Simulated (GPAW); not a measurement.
Consider CaF2 (Fluorite, Fm-3m).

```xyz
3
Lattice="0.0000 2.7310 2.7310 2.7310 0.0000 2.7310 2.7310 2.7310 0.0000" Properties=species:S:1:pos:R:3 pbc="T T T"
Ca    0.0000    0.0000    0.0000
F     4.0965    4.0965    4.0965
F     1.3655    1.3655    1.3655
```

Absorber: atom 2, with 4 Ca at 2.37 Å (tetrahedral, site symmetry -43m). Method: GPAW, PBE, full core hole (charged cell), 12-atom cell with 5.5 Å between holes, 4×4×4 k points, dipole transitions, Gaussian full width 0.9 eV up to 4 eV, rising linearly to 3.5 eV at 25 eV.

Question: What does the F K edge look like?

Main maxima up to 24 eV above the zero (height): 1.5 eV (2.16), 3.4 eV (2.61), 7.5 eV (1.60), 10.2 eV (1.22) and 17.9 eV (1.07). A K edge sees empty p states on the absorber. The total-energy difference plus the lowest empty eigenvalue puts the zero at 696.07 eV. One term is added: -9.97 eV, since the hole is spin-paired here and a spin-polarised one costs that much less in the free atom (computed apart). The photon energy is then 686.10 eV. The functional and the charged cell's background leave an error of a few eV in such absolute values.

The F K spectrum (energy from the lowest empty level; intensity scaled to a mean of 1 over the first 20 eV):

```csv
E (eV),intensity
-2.0,0.00
-1.0,0.00
0.0,0.02
1.0,1.22
2.0,1.26
3.0,2.00
4.0,1.26
5.0,0.41
6.0,0.46
7.0,1.35
8.0,1.33
9.0,0.98
10.0,1.21
11.0,1.03
12.0,0.76
13.0,0.77
14.0,0.77
15.0,0.80
16.0,0.83
17.0,0.96
18.0,1.07
19.0,0.89
20.0,0.63
21.0,0.48
22.0,0.42
23.0,0.44
24.0,0.58
25.0,0.82
26.0,1.09
27.0,1.33
28.0,1.48
29.0,1.52
```

The holes are only 5.5 Å apart, so the shape is probably not converged with cell size; no larger cell was run here. The mesh is coarse (0.29 Å⁻¹ between points), so small maxima may be mesh ripples. The structure is a published determination, not relaxed.

What the underlying runs cost (GPAW, PBE, CaF2, cutoff 500 eV), all on 2 MPI ranks of Arm Neoverse V2, shared host:

| run | atoms | k-mesh | spectrum's k-mesh | empty bands | core hole | wall time |
| --- | --- | --- | --- | --- | --- | --- |
| SCF | 3 | 8×8×8 | – | – | – | 5.7 s |
| core-level spectrum | 12 | 4×4×4 | 4×4×4 | 100 | FCH | 2.1 min |

[Banner, clock and machine lines of the logs are left out without a mark of their own.]

[Logs are printed without paths, hosts, clocks, repeated set-up lines and the standing remarks that a program may print on its own settings, such as how far it seeks lower states.]

[Hosts, paths, dates, database ids (printed as entryN), source tags and the programs' standing remarks are cut or masked in the printed files.]

[Lists of maxima count a maximum above −3 eV only where it reaches 4 % of the highest in the window and stands out from its surroundings by 2 % of it (1.5 % where it reaches 55 %); shoulders and weaker maxima are passed over, and of the rest the first, up to two pre-edge ones and the few strongest are named.]
